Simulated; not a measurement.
# Br_i (9-fold void) (+1) in a 72-atom cell of SrBr2 (Pnma), part 2 of 2

Wanted: the geometry of Br_i (9-fold void) at charge +1 in SrBr2 (Pnma), and the states that it brings. We take a cell of 72 host atoms with 1 Br put in.

Plane-wave PAW DFT, PBEsol; relaxation and single points of a defect supercell at fixed charge in a uniform background.

So far: The starting structure; Relaxing the atoms, PBEsol.

### Step 2. Relaxing the atoms, PBEsol (continued)

Level of this step: plane-wave PAW DFT, PBEsol; relaxation of all atoms of a defect supercell at fixed charge in a uniform background; PAW set soft_1.

Step by step:

```csv
step,energy less that of the first step (eV),largest force component (eV/Å)
1,0.0000,0.3970
2,-0.4992,0.2623
3,-0.6375,0.2409
4,-0.7629,0.4482
5,-0.8306,0.4102
6,-0.8885,0.0899
7,-0.8809,0.2702
8,-0.9089,0.0602
9,-0.9293,0.1119
10,-0.9530,0.1653
11,-1.0027,0.1717
12,-1.0357,0.4692
13,-1.0809,0.3941
14,-1.1738,0.1888
15,-1.1923,0.1102
16,-1.2039,0.0359
17,-1.2048,0.0142
```

Relaxation step 7 was tried and not accepted.

The atoms that moved most (Å, from the sites as typed, ahead of the random displacement, the mean shift of all atoms taken out):

```csv
atom,dx,dy,dz,length
Br57,-0.659,-0.002,0.045,0.660
Br73,0.092,-0.001,-0.580,0.587
Sr61,0.264,0.001,0.383,0.465
Br29,0.021,-0.386,-0.155,0.416
Br53,0.024,0.380,-0.156,0.412
Br59,-0.162,-0.216,0.094,0.286
Br35,-0.159,0.216,0.092,0.283
Br55,0.223,0.005,0.120,0.254
```

The largest force component ends at 0.0142 eV/Å, within the tolerance of 0.02 eV/Å. The energy fell by 1.20 eV, counted from the randomly displaced start.

Neighbours of Br73 at the end:

```csv
atom,distance (Å)
Br57,2.487
Br55,2.649
Br53,3.154
Br29,3.155
Sr50,3.293
Sr26,3.293
Sr51,3.427
Br48,3.550
Br72,3.555
Br68,3.609
```

Among the atoms that came to bonding distance: Br55–Br73 2.65 Å (from 3.14); Br57–Br73 2.49 Å (from 3.14).

### Step 3. Levels and charges at this geometry

The relaxed structure is kept and the sampling changed to a 2×2×2 shifted mesh. This run also reports how far each state near the gap is spread.

The sampling is now a 2×2×2 shifted mesh.

Contents of qp1.point/input.yaml:

```yaml
crystal:
  checkpoint: "../qp1.relax_smeared.run"
  host: checkpoint
total_charge: 1
basis:
  ecutwfc: 420
  xc_grid: 2
hamiltonian:
  xc: pbesol
  pseudopotentials: { kind: paw, paw: { folder: soft_1 }, xc_functional: pbe }
kpoints:
  mp_grid: { grid: [2, 2, 2], shift: [0.5, 0.5, 0.5] }
scf:
  occupations: { method: fermi_dirac, width: 0.01 }
  max_iter: 60
output:
  forces: true
  eigenvalues: true
  charged_corrections:
    epsilon: [3.26, 3.26, 3.29]
    static_epsilon: [6.43, 6.55, 6.35]
    defect_position: [0.345408, 0.75, 0.435456]
  eigenstates: { localisation: true }
  populations: true
  band_densities: [{ bands: [v1, v1] }, { bands: [c1, c1] }]
  write_density: true
  write_potential: true
  volumetric_format: npy
checkpoint:
  read: "../qp1.relax_smeared.run"
  write: "../qp1.point.run"
  compress: false
  write_wavefunctions: false
  write_every: 100000
```

On the command line:

```sh
> dft run input.yaml --threads 4 --pin off --max-ram 15073MiB --backend cpu --events-out ev --progress --plain --runs-dir out
```

Numbers of over 12 decimals in the logs are rounded to 6 here.

Output:

```text
[...]
crystal.checkpoint: the structure is that of <dir>, a `relax` run, at its step 17: its result, under pbesol at a charge of 1 e; 73 atoms read, 0 with a starting moment; crystal.structure_sha256 for this input is
[...]
Crystal: 73 atoms, lattice volume = 2431.172 Å³
Basis set: ecut = 420 eV, 47533 PW (Γ), exchange–correlation on 160×192×216 points (8 copies of the dense FFT grid, shifted against one another)
Bands: 364, of which v1, the nominal top of the filled ones, is band 291 counted from 1 (290 counted from 0)
Symmetry: 1 space group operations
[...]
k-points: 4 of 8 (time reversal used)
[...]
Stability of the state it starts from, as read at its close in the unpolarized treatment: not read negative (Ritz values of 1 − χ₀K, real part plus size of imaginary part, from 1.0 to 2.9, by its mixing steps under no symmetry)
[...]
iter 1 solved again at ethr=3.23e-7 eV; its pass at ethr=3.10e-3 eV (dr2=1.88e-3 eV) is discarded
SCF iter   1: F=—  HF=-218058.152239 eV  |F-HF|=—  |Δ(HF+E_count)|=         —  Δρ=1.12e-5  dr2=2.02e-6  ethr=3.23e-7  ⟨swp⟩=8.0  Hψ=14505  notcnv=0  defer=203
eigensolver tolerance schedule: the retry pair's looser diagonalisation over-reported the residual by 927.95 of it (diagonalisation noise at 0.11 of the residual, at the tolerance the schedule requests for it); [...]
[...]
SCF iter   2: F=—  HF=-218058.152514 eV  |F-HF|=—  |Δ(HF+E_count)|=   2.76e-4  Δρ=5.61e-6  dr2=5.48e-7  ethr=3.48e-10  ⟨swp⟩=3.5  Hψ=4274  notcnv=0
SCF iter   3: F=-218058.152514 eV  HF=-218058.152514 eV  |F-HF|=1.31e-9  |Δ(HF+E_count)|=   5.96e-8  Δρ=1.11e-6  dr2=4.41e-8  ethr=1.72e-11  ⟨swp⟩=14.8  Hψ=13035  notcnv=0
SCF 1 converged in 3 iterations: F = -218058.152514 eV  dr2 = 4.41e-8
[...]
SCF converged after 3 iterations
Free energy (F): -218058.152514 eV
[...]
Internal energy: -218058.152514 eV  (E = F + TS)
E sigma→0 (E₀):  -218058.152514 eV
Fermi energy:    3.712865 eV
[...]
--- Forces (eV/Å), atoms counted from 1 ---
  atom   1  Sr    -0.00057219    -0.00231807    -0.00011156
  atom   2  Sr     0.00076773     0.00075088    -0.00158156
  [... 23 atoms left out ...]
  atom  26  Sr     0.00959079     0.00264871    -0.00157340
  [... 2 atoms left out ...]
  atom  29  Br     0.00217308     0.00958002     0.01164820
  [... 18 atoms left out ...]
  atom  48  Br    -0.00068934    -0.00096326     0.00404332
  [... 1 atom left out ...]
  atom  50  Sr     0.00592750    -0.00051809    -0.00775843
  [... 2 atoms left out ...]
  atom  53  Br     0.00152516     0.00245080     0.00688536
  [... 1 atom left out ...]
  atom  55  Br    -0.00825219    -0.00690020     0.00284380
  [... 1 atom left out ...]
  atom  57  Br     0.01452064    -0.00069365     0.00645712
  [... 10 atoms left out ...]
  atom  68  Br     0.00285551    -0.00417856    -0.00330302
  [... 3 atoms left out ...]
  atom  72  Br     0.00163911    -0.00348229     0.00006535
  atom  73  Br    -0.00347616     0.00234499    -0.01343806
  max |Σ_I F_I| component: 2.98e-5 eV/Å
[...]
F Makov-Payne    = n/a  (the rows are of the electrons' constant alone; dft place-levels tells what screens the charge)
[...]
--- Band table (eV) ---
[...]
[... further k-points left out ...]
--- Löwdin populations: 73 sites ---
  site symbol       q [e]
     0     Sr      8.4067
     1     Sr      8.4074
  [... 23 atoms left out ...]
    25     Sr      8.4034
  [... 2 atoms left out ...]
    28     Br      7.6784
  [... 18 atoms left out ...]
    47     Br      7.6805
  [... 1 atom left out ...]
    49     Sr      8.4034
  [... 2 atoms left out ...]
    52     Br      7.6784
  [... 1 atom left out ...]
    54     Br      7.3378
  [... 1 atom left out ...]
    56     Br      7.2222
  [... 10 atoms left out ...]
    67     Br      7.6753
  [... 3 atoms left out ...]
    71     Br      7.6803
    72     Br      6.9865
  spilling = 0.009717 (of n_electrons = 582.000000)
--- Band densities, each state counted as filled ---
  window                                       electrons  max residual (eV)  cut levels
  bands: [v1, v1]                               2.000000             2.1e-9           0
  bands: [c1, c1]                               2.000000             4.1e-5           0
```

Run time: 4.1 min. Hardware: 4 threads of Intel Xeon Platinum 8259CL at 2.50GHz (Skylake/Cascade Lake), shared host; peak memory 13 GiB; 16 min of CPU time.

Under PBEsol at a 2×2×2 shifted mesh the largest force component on this structure is 0.01 eV/Å.

From eigenstates.tsv, first k-point; energies on the run's zero. The participation number counts the atoms that a state is spread over, of 73; bands count from 0.

```csv
spin,band,energy (eV),occupation,participation,largest share on,share
both,285,2.830,2.00,32.3,Br19,0.08
both,286,2.840,2.00,29.7,Br43,0.08
both,287,2.856,2.00,26.5,Br45,0.08
both,288,2.898,2.00,24.9,Br31,0.09
both,289,2.920,2.00,29.1,Br60,0.09
both,290,2.984,2.00,13.1,Br10,0.18
both,291,4.437,0.00,3.4,Br73,0.38
both,292,7.784,0.00,64.9,Sr61,0.03
both,293,7.962,0.00,53.4,Sr26,0.05
both,294,8.011,0.00,53.7,Sr52,0.04
both,295,8.058,0.00,46.3,Sr28,0.06
```

Under PBEsol at the first k-point of a 2×2×2 shifted mesh, the highest filled state is spread over 13 of 73 atoms, and the lowest empty one, 1.45 eV above it, is spread over 3 of 73 atoms.

Valence electrons by atom (Löwdin), nearest atoms first, with the excess over far atoms of the same element, which can also hold differences between inequivalent host sites (the log counts sites from 0):

```csv
atom,distance from the centre (Å),electrons,excess
Br73,0.58,6.986,-0.689
Br57,2.48,7.222,-0.453
Br55,2.89,7.338,-0.338
Br48,3.16,7.681,0.005
Br68,3.17,7.675,0.000
Br72,3.17,7.680,0.005
Sr26,3.18,8.403,-0.003
Sr50,3.18,8.403,-0.003
```

Smooth density of the highest filled band in the ac plane at fractional y = 0.750, through the centre, with atoms of Sr and Br within 0.45 Å of it.

Ten even steps from '0' (-7.37 × 1e-3 Å⁻³) to '9' (3.64 × 1e-3 Å⁻³), each cell a mean:
```
66666666666666666788766666666666
66666666666666666776787766666666
66666666666666666667787766666666
66667776666666666666666666666666
66766666666666666666666666666666
66776666666666666666666666666666
66666666666666666667766666666666
66666666666666666666666666666666
66666666666666666667766666666666
67777666666666666666666666666666
66666766666666666666666666666666
66677776666666666666666666666666
66666666677776666666666666666666
66666666788677666666666666666666
66666666784049766666666666666666
66666666678998766666666666666666
66666666666776666666666666666666
66666666666666666777666666666666
66666666666666667887677666666666
66666666666666667776787766666666
66666666666666666666777666666666
67767776666666666666666666666666
77766776666666666666666666666666
67776666666666666677766666666666
```
Columns run along a (11.2 Å), rows up along c (15.4 Å). Atoms in or near the plane, at fractional coordinates: Sr at (0.83, 0.07), Sr at (0.35, 0.18), Br at (0.61, 0.20), Br at (0.14, 0.32), Br at (0.11, 0.06), Br at (0.57, 0.44), Sr at (0.85, 0.59), Sr at (0.34, 0.69), Br at (0.62, 0.69), Br at (0.12, 0.81), Br at (0.12, 0.56), Br at (0.62, 0.94), Br at (0.35, 0.40).

Smooth density of the lowest empty band in the ac plane at fractional y = 0.750, through the centre, with atoms of Sr and Br within 0.45 Å of it.

Values in Å⁻³, 13 rows by 16 columns, each cell a mean:
```
0.00 0.00 0.00 0.00 0.00 0.00 0.00 0.00 0.00 0.00 0.00 0.00 0.00 0.00 0.00 0.00
0.00 0.00 0.00 0.00 0.00 0.00 0.00 0.00 0.00 0.00 0.00 0.00 0.00 0.00 0.00 0.00
0.00 0.00 0.00 0.00 0.00 0.00 0.00 0.00 0.00 0.00 0.00 0.00 0.00 0.00 0.00 0.00
0.00 0.00 0.00 0.00 0.00 0.00 0.00 0.00 0.00 0.00 0.00 0.00 0.00 0.00 0.00 0.00
0.00 0.00 0.00 0.00 0.00 0.00 0.00 0.00 0.00 0.00 0.00 0.00 0.00 0.00 0.00 0.00
0.00 0.00 0.00 0.00 0.00 0.00 0.00 0.00 0.00 0.00 0.00 0.00 0.00 0.00 0.00 0.00
0.00 0.00 0.00 0.00 0.00 0.01 0.03 0.01 0.06 0.04 0.09 0.03 0.01 0.00 0.00 0.00
0.00 0.00 0.01 0.01 0.15 0.09 0.28 0.05 0.16 0.04 0.09 0.03 0.00 0.00 0.00 0.00
0.02 0.06 0.06 0.10 0.07 0.09 0.02 0.01 0.01 0.00 0.00 0.00 0.00 0.00 0.00 0.00
0.03 0.10 0.03 0.02 0.00 0.00 0.00 0.00 0.00 0.00 0.00 0.00 0.00 0.00 0.00 0.00
0.00 0.00 0.00 0.00 0.00 0.00 0.00 0.00 0.00 0.00 0.00 0.00 0.00 0.00 0.00 0.00
0.00 0.00 0.00 0.00 0.00 0.00 0.00 0.00 0.00 0.00 0.00 0.00 0.00 0.00 0.00 0.00
0.00 0.00 0.00 0.00 0.00 0.00 0.00 0.00 0.00 0.00 0.00 0.00 0.00 0.00 0.00 0.00
```
Columns run along a (11.2 Å), rows up along c (15.4 Å). Atoms in or near the plane, at fractional coordinates: Sr at (0.83, 0.07), Sr at (0.35, 0.18), Br at (0.61, 0.20), Br at (0.14, 0.32), Br at (0.11, 0.06), Br at (0.57, 0.44), Sr at (0.85, 0.59), Sr at (0.34, 0.69), Br at (0.62, 0.69), Br at (0.12, 0.81), Br at (0.12, 0.56), Br at (0.62, 0.94), Br at (0.35, 0.40).

Valence density in the ac plane at fractional y = 0.750, through the centre, with atoms of Sr and Br within 0.45 Å of it. It is the smooth field of the valence electrons, not physical close to the nuclei.

Values in e/Å³, 13 rows by 16 columns, each cell a mean:
```
0.0 0.1 0.1 0.0 0.0 0.0 0.0 0.0 0.3 0.9 0.8 0.6 0.1 0.0 0.0 0.0
0.1 0.5 0.5 0.2 0.0 0.0 0.0 0.0 0.1 0.5 0.6 0.2 0.0 0.0 0.0 0.0
0.4 0.9 0.8 0.6 0.1 0.0 0.0 0.0 0.0 0.1 0.1 0.0 0.0 0.0 0.0 0.0
0.1 0.3 0.3 0.2 0.9 1.6 0.9 0.1 0.4 0.8 0.8 0.4 0.1 0.0 0.0 0.0
0.1 0.2 0.3 0.2 0.9 1.7 0.9 0.1 0.3 0.7 0.8 0.3 0.3 1.2 0.9 0.1
0.5 0.9 0.8 0.5 0.1 0.0 0.0 0.0 0.0 0.1 0.1 0.1 0.7 2.0 1.7 0.3
0.2 0.5 0.6 0.2 0.1 0.2 0.1 0.2 0.7 0.7 0.3 0.0 0.0 0.1 0.1 0.0
0.0 0.1 0.2 0.2 0.6 0.7 0.8 0.5 0.8 0.7 0.5 0.1 0.0 0.0 0.0 0.0
0.1 0.8 0.6 0.8 0.4 0.7 0.6 0.2 0.1 0.2 0.1 0.0 0.0 0.0 0.0 0.0
0.1 0.5 0.7 0.5 0.2 0.3 0.2 0.1 0.2 0.6 0.6 0.2 0.0 0.0 0.0 0.0
0.0 0.1 0.1 0.1 1.1 2.3 1.7 0.2 0.5 0.8 0.9 0.4 0.1 0.0 0.0 0.0
0.3 0.7 0.7 0.3 0.3 0.8 0.5 0.1 0.1 0.2 0.2 0.1 1.0 1.7 0.9 0.1
0.4 0.8 0.8 0.4 0.0 0.0 0.0 0.0 0.1 0.2 0.3 0.2 1.0 1.7 0.9 0.1
```
Columns run along a (11.2 Å), rows up along c (15.4 Å). Atoms in or near the plane, at fractional coordinates: Sr at (0.83, 0.07), Sr at (0.35, 0.18), Br at (0.61, 0.20), Br at (0.14, 0.32), Br at (0.11, 0.06), Br at (0.57, 0.44), Sr at (0.85, 0.59), Sr at (0.34, 0.69), Br at (0.62, 0.69), Br at (0.12, 0.81), Br at (0.12, 0.56), Br at (0.62, 0.94), Br at (0.35, 0.40).

From the caveats of place-levels on the PBEsol run of this state at a 2×2×2 shifted mesh, each cut to its opening words:

- charge +1: it parts from the run at its places by a charge that spreads by about 2 Å along one vector (1.9 Å or more is wide), by the spins about the atoms, where the [...]
- charge +1: its displacements don't fall off away from the defect: farther atoms stand 0.062 Å off the host's places

### Step 4. Outcome

```json
{
 "charge": "+1",
 "total moment": "none, the run has no spin polarisation",
 "energy gained in the first finished relaxation of this state as set up": "1.20 eV, from the start as set up",
 "largest displacement from the places given at the start": "0.66 Å",
 "neighbours of Br73": "Br 2.49, Br 2.65, Br 3.15, Br 3.16, Sr 3.29, Sr 3.29 Å",
 "highest filled state at the first k-point": "spread over 13 of 73 atoms",
 "lowest empty state at the first k-point": "1.45 eV above it, spread over 3 of 73 atoms"
}
```

What this shows: At charge +1 the cell relaxes by 1.20 eV from its start (a figure that depends in part on that start) in its first finished relaxation; after the last one (PBEsol) atoms stand up to 0.66 Å from the places given at the start; at the first k-point the highest filled state is spread over 13 of 73 atoms and the lowest empty one lies 1.45 eV above it. place-levels (PBEsol) holds charge +1 at 0 μB (lowest) and 2 μB (0.45 eV over the lowest), and puts (+1/0) at 0.49 eV above the valence top, with a gap of 4.42 eV. The energy fell by 1.205 eV from the randomly displaced start; against the sites as typed, Br57 ends farthest off, by 0.66 Å, once the mean shift is taken out. Against a neutral run at the same places, place-levels reads the difference in charge as wide (1.99 Å where it is widest against the cell, wide from 1.94 Å); the carrier so read can be that of either run. Fixed occupations did not converge here, and a width of 0.01 eV did. Keep in mind: PBEsol makes the gap too small and tends to spread out bound carriers.

[Logs are printed without paths, hosts, clocks, repeated set-up lines and the standing remarks that a program may print on its own settings, such as how far it seeks lower states.]

[Hosts, paths, dates, database ids (printed as entryN), source tags and the programs' standing remarks are cut or masked in the printed files.]

[A defect's name tells the site on which it was built; relaxed atoms can leave that site.]

[For some hosts the program warned that the k-mesh of the response run may be too coarse for force constants and the static dielectric constant; such warnings are not shown here.]
